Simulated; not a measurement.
# Mo³⁺ on Ti in SrTiO3: a ladder of calculations

Wanted: g and the zero-field splitting of Mo³⁺ on Ti in SrTiO3. Measured values stand at the end.

Program: an electronic-structure code. Level of theory: DFT, PBE+U, plane-wave PAW, PAW set soft_1, collinear spin, scalar-relativistic. Results are calculated unless marked as measured.

In doubt: warnings of the run leave room for a lower electronic state (step 2), so energies may not be the lowest and differences between runs may mislead.

### 1. The starting structure

The cell holds 40 atoms: 1 Mo, 8 Sr, 7 Ti and 24 O. Cell: a = 7.811 Å, b = 7.811 Å, c = 7.811 Å, α = 90.0°, β = 90.0°, γ = 90.0°. It derives from SrTiO3 (Tausonite). Nearest the centre at fractional (0.000, 0.000, 0.000): Mo1 at 0.00 Å, O27 at 1.95 Å, O18 at 1.95 Å, O17 at 1.95 Å, O25 at 1.95 Å, O33 at 1.95 Å, O37 at 1.95 Å, Sr2 at 3.38 Å. The cell carries charge −1.

### 2. Relaxing the centre

Bond lengths round the centre set its levels, so the positions are relaxed before any magnetic property is read; the host's cell is kept.

Contents of input.yaml:

```yaml
crystal:
  lattice:
    - [7.81056, 0.0, 0.0]
    - [0.0, 7.81056, 0.0]
    - [0.0, 0.0, 7.81056]
  atoms:
    - { symbol: Mo, position: [0.0, 0.0, 0.0], spin: 3.0 }
    - { symbol: Sr, position: [0.25, 0.25, 0.25] }
    - { symbol: Sr, position: [0.25, 0.25, 0.75] }
    - { symbol: Sr, position: [0.25, 0.75, 0.25] }
    - { symbol: Sr, position: [0.25, 0.75, 0.75] }
    - { symbol: Sr, position: [0.75, 0.25, 0.25] }
    - { symbol: Sr, position: [0.75, 0.25, 0.75] }
    - { symbol: Sr, position: [0.75, 0.75, 0.25] }
    - { symbol: Sr, position: [0.75, 0.75, 0.75] }
    - { symbol: Ti, position: [0.0, 0.0, 0.5] }
    - { symbol: Ti, position: [0.0, 0.5, 0.0] }
    - { symbol: Ti, position: [0.0, 0.5, 0.5] }
    - { symbol: Ti, position: [0.5, 0.0, 0.0] }
    - { symbol: Ti, position: [0.5, 0.0, 0.5] }
    - { symbol: Ti, position: [0.5, 0.5, 0.0] }
    - { symbol: Ti, position: [0.5, 0.5, 0.5] }
    - { symbol: O, position: [0.0, 0.0, 0.25] }
    - { symbol: O, position: [0.0, 0.0, 0.75] }
    - { symbol: O, position: [0.0, 0.5, 0.25] }
    - { symbol: O, position: [0.0, 0.5, 0.75] }
    - { symbol: O, position: [0.5, 0.0, 0.25] }
    - { symbol: O, position: [0.5, 0.0, 0.75] }
    - { symbol: O, position: [0.5, 0.5, 0.25] }
    - { symbol: O, position: [0.5, 0.5, 0.75] }
    - { symbol: O, position: [0.0, 0.25, 0.0] }
    - { symbol: O, position: [0.0, 0.25, 0.5] }
    - { symbol: O, position: [0.0, 0.75, 0.0] }
    - { symbol: O, position: [0.0, 0.75, 0.5] }
    - { symbol: O, position: [0.5, 0.25, 0.0] }
    - { symbol: O, position: [0.5, 0.25, 0.5] }
    - { symbol: O, position: [0.5, 0.75, 0.0] }
    - { symbol: O, position: [0.5, 0.75, 0.5] }
    - { symbol: O, position: [0.25, 0.0, 0.0] }
    - { symbol: O, position: [0.25, 0.0, 0.5] }
    - { symbol: O, position: [0.25, 0.5, 0.0] }
    - { symbol: O, position: [0.25, 0.5, 0.5] }
    - { symbol: O, position: [0.75, 0.0, 0.0] }
    - { symbol: O, position: [0.75, 0.0, 0.5] }
    - { symbol: O, position: [0.75, 0.5, 0.0] }
    - { symbol: O, position: [0.75, 0.5, 0.5] }
magnetization:
  spin_polarized: true
total_charge: -1
kpoints:
  mp_grid: { grid: [2, 2, 2] }
scf:
  lower_state_search: "off"
  occupations: { method: fermi_dirac, width: 0.01 }
hamiltonian:
  xc: pbe
  hubbard:
    sites: [{ species: Mo, l: d, u_eff: 3 }]
    projectors: ortho-atomic
  pseudopotentials: { kind: paw, paw: { folder: soft_1 } }
output:
  forces: true
relax:
  f_tol: 0.03
  max_steps: 40
```

Started as:

```
dft run input.yaml --threads 4 --pin off --max-ram 17408MiB --backend cpu --events-out ev --progress --plain --runs-dir out
```

Numbers of over 12 decimals in the logs are rounded to 6 here.

What it wrote:

```text
Engine: dft, aarch64-unknown-linux-gnu
Pseudopotentials: kind: paw
Pseudopotential: Mo, paw, valence charge 14, recommended cutoff 420 eV (normal), soft_1/Mo.paw
Pseudopotential: Sr, paw, valence charge 10, recommended cutoff 420 eV (normal), soft_1/Sr.paw
Pseudopotential: Ti, paw, valence charge 12, recommended cutoff 420 eV (normal), soft_1/Ti.paw
Pseudopotential: O, paw, valence charge 6, recommended cutoff 420 eV (normal), soft_1/O.paw
Functional definition: PBE
  parameter kappa = 0.804
  parameter beta = 0.066725
  exchange = pbe_x(kappa = kappa, mu = beta*pi^2/3)
  correlation = pbe_c(beta = beta)
Crystal: 40 atoms, lattice volume = 476.482 Å³
Basis set: ecut = 420 eV, 9315 PW (Γ), exchange–correlation on 108×108×108 points (8 copies of the dense FFT grid, shifted against one another)
Bands: 203, of which v1, the nominal top of the filled ones, is band 162 counted from 1 (161 counted from 0)
Symmetry: 48 space group operations
Space group: Pm-3m (ITA 221), of the structure as read, at distance tolerance 7.8e-5 Å
Magnetic group: BNS 221.92 (UNI 1594), of the structure as read, at distance tolerance 7.8e-5 Å
k-points: 4 of 8
Non-local potential: Mo, projectors of the file, l = 0: 3, l = 1: 2, l = 2: 2, l = 3: 1
Non-local potential: Sr, projectors of the file, l = 0: 3, l = 1: 2, l = 2: 2
Non-local potential: Ti, projectors of the file, l = 0: 3, l = 1: 2, l = 2: 3, l = 3: 1
Non-local potential: O, projectors of the file, l = 0: 2, l = 1: 2, l = 2: 1
PAW form: soft (Blöchl's): semilocal exchange-correlation on the pseudo side does not see the compensation charge
[...]
max |Σ_I F_I| component: 9.54e-18 eV/Å
Occupation matrices written to <dir>
--- Relaxed structure (7 steps of the walk, 6 accepted, 0 SCFs on fresh bases) ---
  F+E_penalty+E_count = -64472.96749737 eV   max|allowed force component| = 8.762e-3 eV/Å
  atoms:
    - { symbol: Mo, position: [0, 1.0757956966930237e-19, 0] }
    - { symbol: Sr, position: [0.249641, 0.249641, 0.249641] }
    - { symbol: Sr, position: [0.249641, 0.249641, 0.750359] }
    - { symbol: Sr, position: [0.249641, 0.750359, 0.249641] }
    - { symbol: Sr, position: [0.249641, 0.750359, 0.750359] }
    - { symbol: Sr, position: [0.750359, 0.249641, 0.249641] }
    - { symbol: Sr, position: [0.750359, 0.249641, 0.750359] }
    - { symbol: Sr, position: [0.750359, 0.750359, 0.249641] }
    - { symbol: Sr, position: [0.750359, 0.750359, 0.750359] }
    - { symbol: Ti, position: [0, 1.0757956966930231e-19, 0.5] }
    - { symbol: Ti, position: [0, 0.5, 0] }
    - { symbol: Ti, position: [0, 0.5, 0.5] }
    - { symbol: Ti, position: [0.5, 1.0757956966930209e-19, 0] }
    - { symbol: Ti, position: [0.5, 1.0757956966930232e-19, 0.5] }
    - { symbol: Ti, position: [0.5, 0.5, 0] }
    - { symbol: Ti, position: [0.5, 0.5, 0.5] }
    - { symbol: O, position: [0, 1.0757956966930238e-19, 0.258870] }
    - { symbol: O, position: [0, 1.0757956966930238e-19, 0.741130] }
    - { symbol: O, position: [0, 0.5, 0.251799] }
    - { symbol: O, position: [0, 0.5, 0.748201] }
    - { symbol: O, position: [0.5, 1.0757956966930237e-19, 0.251799] }
    - { symbol: O, position: [0.5, 1.0757956966930232e-19, 0.748201] }
    - { symbol: O, position: [0.5, 0.5, 0.250784] }
    - { symbol: O, position: [0.5, 0.5, 0.749216] }
[...]
- { symbol: O, position: [0.741130, 1.0757956966930198e-19, 0] }
    - { symbol: O, position: [0.748201, 1.0757956966930238e-19, 0.5] }
    - { symbol: O, position: [0.748201, 0.5, 0] }
    - { symbol: O, position: [0.749216, 0.5, 0.5] }
[key lines of the parts left out:]
SCF converged after 8 iterations
Magnetization: 3.0000 μB (163.0000 up, 160.0000 down)
Free energy (F): -64472.967497 eV
Fermi energy:    12.112717 eV
```

The job ended after 3.1 min (4 threads of Arm Neoverse V1, shared host; peak memory 2.3 GiB; 12 min of CPU time).

Relaxation path:

```
step  energy less that of the first step (eV)  largest force component (eV/Å)
   1                                   0.0000                          1.4205
   2                                  -0.1565                          0.5916
   3                                  -0.2900                          0.4397
   4                                  -0.1717                          1.2553
   5                                  -0.3435                          0.2392
   6                                  -0.3435                          0.2225
   7                                  -0.3524                          0.0088
```

Relaxation step 4 was tried and not accepted.

The run keeps the 48 symmetry operations that it works with, so distortions that break them were not tested.

The atoms that moved most (Å):

```
atom      dx      dy      dz  length
 O25   0.000   0.069   0.000   0.069
 O27   0.000  -0.069   0.000   0.069
 O18   0.000   0.000  -0.069   0.069
 O17   0.000   0.000   0.069   0.069
 O37  -0.069   0.000   0.000   0.069
 O33   0.069   0.000   0.000   0.069
 O22   0.000   0.000  -0.014   0.014
 O20   0.000   0.000  -0.014   0.014
```

The relaxation ends 8.8 meV an atom lower, with a largest force component of 0.0088 eV/Å.

### 3. Ground state and spin-orbit pass

One collinear run gives the spin density; a second pass then couples the two spin channels by spin-orbit coupling for several directions of the moment, which gives orbital moments and direction energies. U = 3 eV on Mo (orthogonalised atomic projectors) is meant to offset the tendency of semilocal functionals to spread the spin.

Contents of input.yaml:

```yaml
crystal:
  lattice:
    - [7.81056, 0.0, 0.0]
    - [0.0, 7.81056, 0.0]
    - [0.0, 0.0, 7.81056]
  atoms:
    - { symbol: Mo, position: [0.0, 0.0, 0.0], spin: 1.37 }
    - { symbol: Sr, position: [0.2496413621, 0.2496413621, 0.2496413621] }
    - { symbol: Sr, position: [0.2496413621, 0.2496413621, 0.7503586379] }
    - { symbol: Sr, position: [0.2496413621, 0.7503586379, 0.2496413621] }
    - { symbol: Sr, position: [0.2496413621, 0.7503586379, 0.7503586379] }
    - { symbol: Sr, position: [0.7503586379, 0.2496413621, 0.2496413621] }
    - { symbol: Sr, position: [0.7503586379, 0.2496413621, 0.7503586379] }
    - { symbol: Sr, position: [0.7503586379, 0.7503586379, 0.2496413621] }
    - { symbol: Sr, position: [0.7503586379, 0.7503586379, 0.7503586379] }
    - { symbol: Ti, position: [0.0, 0.0, 0.5], spin: 0.07 }
    - { symbol: Ti, position: [0.0, 0.5, 0.0], spin: 0.07 }
    - { symbol: Ti, position: [0.0, 0.5, 0.5] }
    - { symbol: Ti, position: [0.5, 0.0, 0.0], spin: 0.07 }
    - { symbol: Ti, position: [0.5, 0.0, 0.5] }
    - { symbol: Ti, position: [0.5, 0.5, 0.0] }
    - { symbol: Ti, position: [0.5, 0.5, 0.5] }
    - { symbol: O, position: [0.0, 0.0, 0.2588702769] }
    - { symbol: O, position: [0.0, 0.0, 0.7411297231] }
    - { symbol: O, position: [0.0, 0.5, 0.2517985388] }
    - { symbol: O, position: [0.0, 0.5, 0.7482014612] }
    - { symbol: O, position: [0.5, 0.0, 0.2517985388] }
    - { symbol: O, position: [0.5, 0.0, 0.7482014612] }
    - { symbol: O, position: [0.5, 0.5, 0.2507844651] }
    - { symbol: O, position: [0.5, 0.5, 0.7492155349] }
    - { symbol: O, position: [0.0, 0.2588702769, 0.0] }
    - { symbol: O, position: [0.0, 0.2517985388, 0.5] }
    - { symbol: O, position: [0.0, 0.7411297231, 0.0] }
    - { symbol: O, position: [0.0, 0.7482014612, 0.5] }
    - { symbol: O, position: [0.5, 0.2517985388, 0.0] }
    - { symbol: O, position: [0.5, 0.2507844651, 0.5] }
    - { symbol: O, position: [0.5, 0.7482014612, 0.0] }
    - { symbol: O, position: [0.5, 0.7492155349, 0.5] }
    - { symbol: O, position: [0.2588702769, 0.0, 0.0] }
    - { symbol: O, position: [0.2517985388, 0.0, 0.5] }
    - { symbol: O, position: [0.2517985388, 0.5, 0.0] }
    - { symbol: O, position: [0.2507844651, 0.5, 0.5] }
    - { symbol: O, position: [0.7411297231, 0.0, 0.0] }
    - { symbol: O, position: [0.7482014612, 0.0, 0.5] }
    - { symbol: O, position: [0.7482014612, 0.5, 0.0] }
    - { symbol: O, position: [0.7492155349, 0.5, 0.5] }
magnetization:
  spin_polarized: true
total_charge: -1
kpoints:
  mp_grid: { grid: [2, 2, 2] }
scf:
  lower_state_search: "off"
  occupations: { method: fermi_dirac, width: 0.01 }
hamiltonian:
  xc: pbe
  hubbard:
    sites: [{ species: Mo, l: d, u_eff: 3 }]
    projectors: ortho-atomic
  pseudopotentials: { kind: paw, paw: { folder: soft_1 } }
output:
  forces: true
  eigenstates:
    nscf_kmesh: { grid: [2, 2, 2] }
    top_band: c172
    magnetocrystalline_anisotropy:
      directions: [[1, 0, 0], [0, 1, 0], [0, 0, 1], [1, 1, 0], [1, 0, 1], [0, 1, 1]]
# [... lines on directions and stored grids left out ...]
```

What it wrote:

```text
[...]
Crystal: 40 atoms, lattice volume = 476.482 Å³
Basis set: ecut = 420 eV, 9315 PW (Γ), exchange–correlation on 108×108×108 points (8 copies of the dense FFT grid, shifted against one another)
Bands: 203, of which v1, the nominal top of the filled ones, is band 162 counted from 1 (161 counted from 0)
[... 1 set-up line as in the run before ...]
[...]
k-points: 4 of 8
[...]
Starting moments: Σ|m| = 1.58 μB on 4 of 40 sites
[...]
SCF iter   1: F=—  HF=-64481.408600 eV  |F-HF|=—  |Δ(HF+E_count)|=         —  Δρ=4.37e-2 (↑4.37e-2 ↓2.76e-2)  dr2=5.96e1  dr2_m=7.02e-1  M=0.000 μB ∫|m|=0.519 μB  β_m=0.30  ethr=3.10e-3  ⟨swp⟩=8.2  Hψ=7606  notcnv=0  defer=81
[...]
SCF iter  10: F=—  HF=-64472.933629 eV  |F-HF|=—  |Δ(HF+E_count)|=   2.60e-2  Δρ=8.03e-4 (↑7.04e-4 ↓8.03e-4)  dr2=2.20e-3  dr2_m=1.78e-3  M=2.990 μB ∫|m|=3.130 μB  β_m=0.30  ethr=3.73e-6  ⟨swp⟩=3.9  Hψ=2831  notcnv=0  defer=239
[...]
spin-set hold released at iteration 10 (site moments contracting): the magnetisation degrees of freedom join the quasi-Newton model from the next iteration; the mixer history was flushed
SCF iter  11: F=—  HF=-64472.948150 eV  |F-HF|=—  |Δ(HF+E_count)|=   1.45e-2  Δρ=6.21e-4 (↑5.27e-4 ↓6.21e-4)  dr2=1.42e-3  dr2_m=1.05e-3  M=2.999 μB ∫|m|=3.142 μB  β_m=0.65  ethr=6.82e-7  ⟨swp⟩=2.2  Hψ=2480  notcnv=0  defer=239
[...]
SCF iter  19: F=-64472.967497 eV  HF=-64472.967497 eV  |F-HF|=2.36e-9  |Δ(HF+E_count)|=   1.09e-8  Δρ=6.26e-7 (↑5.18e-7 ↓6.26e-7)  dr2=6.95e-9  dr2_m=2.11e-10  M=3.000 μB ∫|m|=3.157 μB  ethr=3.10e-11  ⟨swp⟩=21.8  Hψ=14743  notcnv=0
SCF 1 converged in 19 iterations: F = -64472.967497 eV  dr2 = 6.95e-9
[...]
NSCF: frozen V_eff on 4 k-points
Magnetocrystalline anisotropy: 0 of 4 k-points coupled
Magnetocrystalline anisotropy: 4 of 4 k-points coupled
WARN: output.eigenstates.magnetocrystalline_anisotropy: its error can be most of it. The directions' energies differ by 1.71e-7 eV, and taking the induced magnetisation to first order in the spin–orbit coupling leaves an estimated error of 3.15e-6 eV. Compare self-consistent runs with magnetization.spin_orbit
SCF converged after 19 iterations
Magnetization: 3.0000 μB (163.0000 up, 160.0000 down)
Absolute magnetization: 3.1674 μB (∫|ρ↑−ρ↓|, with the PAW one-centre terms)
[...]
Per-site moments (μB) at R_I (Å): [(1.374194, 0.834043), (0.0021659, 1.137853), (0.0021659, 1.137853), (0.0021659, 1.137853), (0.0021659, 1.137853), (0.0021659, 1.137853), (0.0021659, 1.137853), (0.0021659, 1.137853), (0.0021659, 1.137853), (0.074390, 0.776885), (0.074390, 0.776885), (0.016895, 0.799669), (0.074390, 0.776885), (0.016895, 0.799669), (0.016895, 0.799669), (0.00105201, 0.802937), (0.011019, 0.776885), ( [...]
Free energy (F): -64472.967497 eV
[...]
Internal energy: -64472.967487 eV  (E = F + TS)
E sigma→0 (E₀):  -64472.967492 eV
Entropy (-TS):   -0.000010 eV (-0.000 meV/atom)
Fermi energy:    12.112694 eV
[...]
--- Forces (eV/Å), atoms counted from 1 ---
  atom   1  Mo    -0.00000000    -0.00000000    -0.00000000
  atom   2  Sr    -0.00283245    -0.00283245    -0.00283245
  atom   3  Sr    -0.00283245    -0.00283245     0.00283245
  atom   4  Sr    -0.00283245     0.00283245    -0.00283245
  atom   5  Sr    -0.00283245     0.00283245     0.00283245
  atom   6  Sr     0.00283245    -0.00283245    -0.00283245
  atom   7  Sr     0.00283245    -0.00283245     0.00283245
  atom   8  Sr     0.00283245     0.00283245    -0.00283245
  atom   9  Sr     0.00283245     0.00283245     0.00283245
  atom  10  Ti     0.00000000    -0.00000000     0.00000000
  atom  11  Ti     0.00000000     0.00000000     0.00000000
  atom  12  Ti     0.00000000     0.00000000    -0.00000000
  atom  13  Ti     0.00000000    -0.00000000     0.00000000
  atom  14  Ti     0.00000000     0.00000000    -0.00000000
  atom  15  Ti     0.00000000    -0.00000000    -0.00000000
  atom  16  Ti     0.00000000     0.00000000     0.00000000
  atom  17  O      0.00000000     0.00000000     0.00877077
  atom  18  O      0.00000000     0.00000000    -0.00877077
  atom  19  O      0.00000000    -0.00000000     0.00448433
  atom  20  O      0.00000000    -0.00000000    -0.00448433
  atom  21  O     -0.00000000    -0.00000000     0.00448433
  atom  22  O     -0.00000000    -0.00000000    -0.00448433
  atom  23  O      0.00000000    -0.00000000     0.00402599
  atom  24  O      0.00000000    -0.00000000    -0.00402599
[...]
atom  33  O      0.00877077    -0.00000000    -0.00000000
  atom  34  O      0.00448433    -0.00000000     0.00000000
  atom  35  O      0.00448433    -0.00000000    -0.00000000
  atom  36  O      0.00402599    -0.00000000    -0.00000000
  atom  37  O     -0.00877077    -0.00000000    -0.00000000
  atom  38  O     -0.00448433     0.00000000     0.00000000
  atom  39  O     -0.00448433     0.00000000    -0.00000000
  atom  40  O     -0.00402599     0.00000000    -0.00000000
  max |Σ_I F_I| component: 1.13e-17 eV/Å
--- Band table (eV; the first three rows and the last of 8) ---
[...]
Occupation matrices written to <dir>
```

Run time: 4.1 min. Hardware: 4 threads; peak memory 3.6 GiB; 16 min of CPU time.

The cell carries 3.00 μB, S = 3/2. Mo (atom 1) has 6 O at 2.02 Å round it and 1.37 μB in its sphere.

Energies and orbital moments by direction:

```
direction  energy (meV)  orbital moment (μB)  on atom 1 (μB)
  [1 0 0]        0.0000              -0.0567         -0.0537
  [0 1 0]        0.0000              -0.0567         -0.0537
  [0 0 1]        0.0000              -0.0567         -0.0537
  [1 1 0]        0.0002              -0.0568         -0.0538
  [1 0 1]        0.0002              -0.0568         -0.0538
  [0 1 1]        0.0002              -0.0568         -0.0538
```

With g(n) = 2.0023 + L(n)/S, L and S summed over the cell's ions (S = 3/2), fitted to a symmetric tensor and averaged over the point group, the principal values are:

g = 1.9646, isotropic.

The direction energies, fitted to a tensor and divided by S(S − 1/2), give D = 0.

The pass rescales the exchange-correlation response across the spin axis so that a rigid rotation costs nothing. Here the factor is 1.42, far enough from one to make the direction energies doubtful; g depends on them less.

### 4. Levels and settings side by side

No level is known beforehand to be right for these quantities, so the functional, numerical settings and the datasets are varied. All functionals run on PAW datasets made for PBE. Left out: PBE and LDA, where the moment isn't a whole number.

Times are on 4 threads of Arm Neoverse V1, shared host.

```
                                 run   mesh     time  moment (μB)      g₁      g₂      g₃  D (MHz)
                       PBE+U Mo 3 eV  2×2×2  4.1 min         3.00  1.9646  1.9646  1.9646        0
         PBE+U Mo 3 eV, smaller cell  3×3×3     88 s         3.00  1.9658  1.9658  1.9658        0
                    PBEsol+U Mo 3 eV  2×2×2  3.7 min         3.00  1.9608  1.9608  1.9608        0
PBE+U Mo 3 eV, 50 % more empty bands  2×2×2  4.2 min         3.00  1.9644  1.9644  1.9644        0
        PBE+U Mo 3 eV, cutoff 750 eV  2×2×2  5.7 min         3.00  1.9646  1.9646  1.9646        0
     PBE+U Mo 3 eV, smearing 0.05 eV  2×2×2  3.9 min         2.94  1.9426  1.9426  1.9426        -
         PBE+U Mo 3 eV, JTH datasets  2×2×2   11 min         3.00  1.9637  1.9637  1.9637        0
```

### 5. A run with a fault

One setting is now spoilt on purpose, to see whether the program objects and how far the results move.

Edit input.yaml of step 3 so:

```diff
@@ -59,3 +59,3 @@
     projectors: ortho-atomic
-  pseudopotentials: { kind: paw, paw: { folder: soft_1 } }
+  pseudopotentials: { kind: nc }
 output:
@@ -67,2 +67 @@
       directions: [[1, 0, 0], [0, 1, 0], [0, 0, 1], [1, 1, 0], [1, 0, 1], [0, 1, 1]]
-# [... lines on directions and stored grids left out ...]
```

What it wrote:

```text
Error: output.eigenstates.paw_projections: true / output.eigenstates.exchange_field: true / output.eigenstates.exchange_couplings / output.eigenstates.magnetocrystalline_anisotropy without hamiltonian.pseudopotentials.kind: paw|paw_fr|all_electron or hamiltonian.pseudopotentials.kind: all_electron — the PAW projections are taken on the projectors of PAW files, and this deck's files are not; drop paw_projections, exch [...]
```

Wall time 0.03 s (4 threads); peak memory 0.033 GiB.

The program refused the input. The fault: these files carry no all-electron waves for contact densities or the pass. The fix: use PAW datasets.

### 6. Comparison with measurements

```
                      quantity    measured  calculated            run                      agreement
mean of the principal g values  1.9546 [1]       1.965  PBE+U Mo 3 eV  79 % of the shift from 2.0023
```

[1] EPR; “EPR of photochromic Mo3+ in SrTiO3” (2010; arxiv:1003.1448).

### 7. Results

```yaml
spin: S = 3/2 on Mo (as for Mo³⁺ d³), 6 O at 2.02 Å
g: 1.9646 (isotropic)
d: 0
```

In words: Mo³⁺ on Ti in SrTiO3 has S = 3/2 and g = 1.9646 (isotropic), with D = 0 by symmetry (PBE+U Mo 3 eV). Against experiment the mean of the principal g values is off by +0.010. The shift is negative: in a shell less than half full the orbital moment opposes the spin. The changes tried in cell size, the number of bands, cutoff and smearing move g by 0.0220 at most. Over the levels the principal g values move by up to 0.0037. Other datasets (JTH, at their own cutoff of 1800 eV) move it by 0.0008. Under PBE+U Mo 3 eV, smearing 0.05 eV the moment isn't a whole number, so the ion's spin is not well defined there. Orbital moments are counted in the atomic spheres alone. One centre in a small periodic cell, at rest at 0 K, its charge balanced by a uniform background.

Not shown: 4 runs that ended in an error and 1 run that did not converge.

[Logs are printed without paths, hosts, clocks, repeated set-up lines and the standing remarks that a program may print on its own settings, such as how far it seeks lower states.]

[Hosts, paths, dates, database ids (printed as entryN), source tags and the programs' standing remarks are cut or masked in the printed files.]
